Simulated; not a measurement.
# FeO (Wuestite): parallel and opposed starts, part 2 of 2

A self-consistent run ends on one state, which hangs on the start. Several orders of FeO (Wuestite) are therefore started and their energies compared.

Plane-wave spin-polarised DFT; first run at PBEsol with U = 4.5 eV on Fe d; each input names its own settings.

So far, largest site moment (μB): step 2 (order 1, typed as ferro +) 3.48; step 3 (run 2 (antiferro q=(0,1/2,1/2) +−)) 3.46; step 4 (run 3 (antiferro q=(0,0,1/2) +−)) 3.42.

The database entry behind the starting cell differs from later determinations by our own check (inexact against later determinations), so it need not match the best structure at ambient conditions.

## (5) Order 4, typed as ferro +

Level of this step: PBEsol with U = 4.5 eV on Fe d; plane-wave spin-polarised DFT, collinear, PAW, self-consistent single point; PAW set soft_1.

A self-consistent run from these starting moments shows which magnetic state they lead to.

An open shell under U can end in several orbital states, so this order is run again from the occupation matrices of the lowest run so far.

Contents of input.yaml:

```yaml
crystal:
  lattice:
    - [0.0, 2.1554, 2.1554]
    - [2.1554, 0.0, 2.1554]
    - [2.1554, 2.1554, 0.0]
  atoms:
    - { symbol: Fe, position: [0.0, 0.0, 0.0], spin: 4.0 }
    - { symbol: O, position: [0.5, 0.5, 0.5] }
magnetization:
  spin_polarized: true
kpoints:
  mp_grid: { grid: [12, 12, 12] }
hamiltonian:
  xc: pbesol
  hubbard:
    occupation_matrices:
      a0_more:
        matrix:
          - [0.9931, 0.0001, 0.0001, 0.0, 0.0]
          - [0.0001, 0.9967, -0.0013, 0.0001, -0.0003]
          - [0.0001, -0.0013, 0.9967, -0.0001, -0.0003]
          - [0.0, 0.0001, -0.0001, 0.9935, 0.0]
          - [0.0, -0.0003, -0.0003, 0.0, 0.997]
      a0_less:
        matrix:
          - [0.1135, -0.0015, -0.0015, 0.0, 0.0098]
          - [-0.0015, 0.5101, 0.4679, -0.0009, 0.0543]
          - [-0.0015, 0.4679, 0.5101, 0.0009, 0.0543]
          - [0.0, -0.0009, 0.0009, 0.1268, 0.0]
          - [0.0098, 0.0543, 0.0543, 0.0, 0.0442]
    sites:
      - { site: 0, l: d, u_eff: 4.5, starting_ns: [{ spin: up, occupation_matrix: a0_more }, { spin: down, occupation_matrix: a0_less }] }
  pseudopotentials: { kind: paw, paw: { folder: soft_1 }, xc_functional: pbe }
scf:
  occupations: { method: fermi_dirac, width: 0.05 }
  lower_state_search: "off"
checkpoint:
  write: ground.run
  compress: false
  write_wavefunctions: false
  write_every: 100000
```

Command:

```console
> dft run input.yaml --threads 4 --pin off --max-ram 8192MiB --backend cpu --events-out ev --progress --plain --runs-dir out
```

Numbers of over 12 decimals in the logs are rounded to 6 here.

Output:

```text
[...]
Crystal: 2 atoms, lattice volume = 20.027 Å³
Basis set: ecut = 420 eV, 387 PW (Γ)
Bands: 17, of which v1, the nominal top of the filled ones, is band 11 counted from 1 (10 counted from 0)
Symmetry: 4 space group operations
k-points: 476 of 1728
[...]
Starting moments: Σ|m| = 4 μB on 1 of 2 sites
[...]
Free energy (F): -5007.473741 eV
[...]
Internal energy: -5007.473740 eV  (E = F + TS)
E sigma→0 (E₀):  -5007.473741 eV
Entropy (-TS):   -0.000001 eV (-0.000 meV/atom)
Fermi energy:    13.977724 eV
[...]
--- Specified on-site occupations, and those of the state reported ---
  electrons in the specified blocks: 6.2817 specified, 6.2607 found
[...]
Occupation matrices written to <dir>
[key lines of the parts left out:]
SCF converged after 26 iterations
Magnetization: 4.0000 μB (13.0000 up, 9.0000 down)
```

It took 13 s on 4 threads of Arm Neoverse V1, shared host; peak memory 0.54 GiB.

The run ends ferromagnetic, with moments up to 3.47 μB, 6.23 meV an atom above the first run in free energy.

It lies 6.23 meV an atom above the earlier run of this order.

## (6) Order 5, typed as antiferro q=(0,1/2,1/2) +−

The same order again, its shells started from the orbital state of the lowest run.

Changes to input.yaml since step 5:

```diff
@@ -3,6 +3,8 @@
     - [0.0, 2.1554, 2.1554]
-    - [2.1554, 0.0, 2.1554]
-    - [2.1554, 2.1554, 0.0]
+    - [4.3108, 0.0, 4.3108]
+    - [4.3108, 2.1554, 2.1554]
   atoms:
     - { symbol: Fe, position: [0.0, 0.0, 0.0], spin: 4.0 }
+    - { symbol: Fe, position: [0.0, 0.5, 0.0], spin: -4.0 }
+    - { symbol: O, position: [0.5, 0.0, 0.5] }
     - { symbol: O, position: [0.5, 0.5, 0.5] }
@@ -11,3 +13,3 @@
 kpoints:
-  mp_grid: { grid: [12, 12, 12] }
+  mp_grid: { grid: [12, 6, 12] }
 hamiltonian:
@@ -32,2 +34,3 @@
       - { site: 0, l: d, u_eff: 4.5, starting_ns: [{ spin: up, occupation_matrix: a0_more }, { spin: down, occupation_matrix: a0_less }] }
+      - { site: 1, l: d, u_eff: 4.5, starting_ns: [{ spin: up, occupation_matrix: a0_less }, { spin: down, occupation_matrix: a0_more }] }
   pseudopotentials: { kind: paw, paw: { folder: soft_1 }, xc_functional: pbe }
```

Output:

```text
[...]
Crystal: 4 atoms, lattice volume = 40.054 Å³
Basis set: ecut = 420 eV, 775 PW (Γ), FFT grids on a1, a2−a3, −a1+a3
Bands: 32, of which v1, the nominal top of the filled ones, is band 22 counted from 1 (21 counted from 0)
Symmetry: 2 space group operations
k-points: 436 of 864
[...]
Starting moments: Σ|m| = 8 μB on 2 of 4 sites
[...]
Free energy (F): -10014.962504 eV
[...]
Internal energy: -10014.962504 eV  (E = F + TS)
E sigma→0 (E₀):  -10014.962504 eV
Entropy (-TS):   -0.000000 eV (-0.000 meV/atom)
Fermi energy:    14.208495 eV
[...]
--- Specified on-site occupations, and those of the state reported ---
  electrons in the specified blocks: 12.5634 specified, 12.5172 found
[...]
Occupation matrices written to <dir>
[key lines of the parts left out:]
SCF converged after 26 iterations
Magnetization: 0.0000 μB (22.0000 up, 22.0000 down)
```

It took 21 s on 4 threads; peak memory 1 GiB.

The run ends antiferromagnetic, with moments up to 3.46 μB, 2.48 meV an atom above the first run in free energy.

It lies 4.30 meV an atom below the earlier run of this order.

## (7) The states side by side

Lowest of the starts tried; no proof of the ground state. Ranking, by row:

```tsv
typed order	final state	order kept	energy over the lowest (meV an atom)	energy (meV a magnetic atom)	largest moment (μB)	net moment (μB a cell)	atoms
antiferro q=(0,0,1/2) +-	antiferromagnetic	yes	0	0	3.42	0	4
ferro +	ferromagnetic	yes	24.87	49.74	3.482	4	2
antiferro q=(0,1/2,1/2) +-	antiferromagnetic	yes	27.35	54.69	3.461	0	4
```

## (8) Check by the couplings

Couplings from a run on the lowest state (constrained moments), the nearest shells, then any above a tenth of the largest J:

```tsv
pair	distance (Å)	mean J (meV)	range within the shell (meV)
Fe–Fe	3.05	0.135	3.7
Fe–Fe	4.31	-4.58	0.44
Fe–Fe	5.28	0.0107	0.081
Fe–Fe	6.10	-0.0987	0.019
Fe–Fe	6.82	-0.0405	0.060
Fe–Fe	7.47	-0.00451	0
Fe–Fe	8.06	-0.00102	0
Fe–Fe	8.62	0.0526	0.012
```

With E = −Σ J e·e over ordered pairs, summed pair by pair out to 9.14 Å, the orders cost (meV a magnetic atom):

```tsv
typed order	self-consistent	from the couplings
antiferro q=(0,0,1/2) +-	0.0	0.0
ferro +	49.7	56.2
antiferro q=(0,1/2,1/2) +-	54.7	47.5
```

## (9) Summary of results

| Item | Value |
| --- | --- |
| lowest state found | antiferromagnetic (typed antiferro q=(0,0,1/2) +−) |
| largest site moment in that state | 3.42 μB |
| net moment a cell in that state | 0 μB |
| next state | ferromagnetic, 49.7 meV a magnetic atom higher |

What this shows: Of the runs that finished, the antiferromagnetic state from the start «antiferro q=(0,0,1/2) +−» lies lowest, with moments up to 3.42 μB, 50 meV a magnetic atom below the next, a ferromagnetic state. The moments on Fe change by no more than 2 % between the orders, so they keep their size. Some runs did not keep the orbital occupations they were started from; how far that moves their energies was not tested. The couplings rank the orders otherwise than the self-consistent runs; why was not tested.

**Limits.** Only 3 distinct collinear end states were compared; further patterns, canted and longer-period orders are not in the ranking. The cell is a database entry; whether it is the phase that this substance takes at low temperature was not checked, so the results belong to this structure alone. The program's own search for lower states was off in the run that this rests on.

[Logs and program files are shortened in this print: banners, set-up blocks, solver, clock and traceback lines can be left out without a mark of their own.]

[Logs are printed without paths, hosts, clocks, repeated set-up lines and the standing remarks that a program may print on its own settings, such as how far it seeks lower states.]

[Hosts, paths, dates, database ids (printed as entryN), source tags and the programs' standing remarks are cut or masked in the printed files.]

[Where a cell is said to come from a database of computed structures, the database is the Materials Project.]
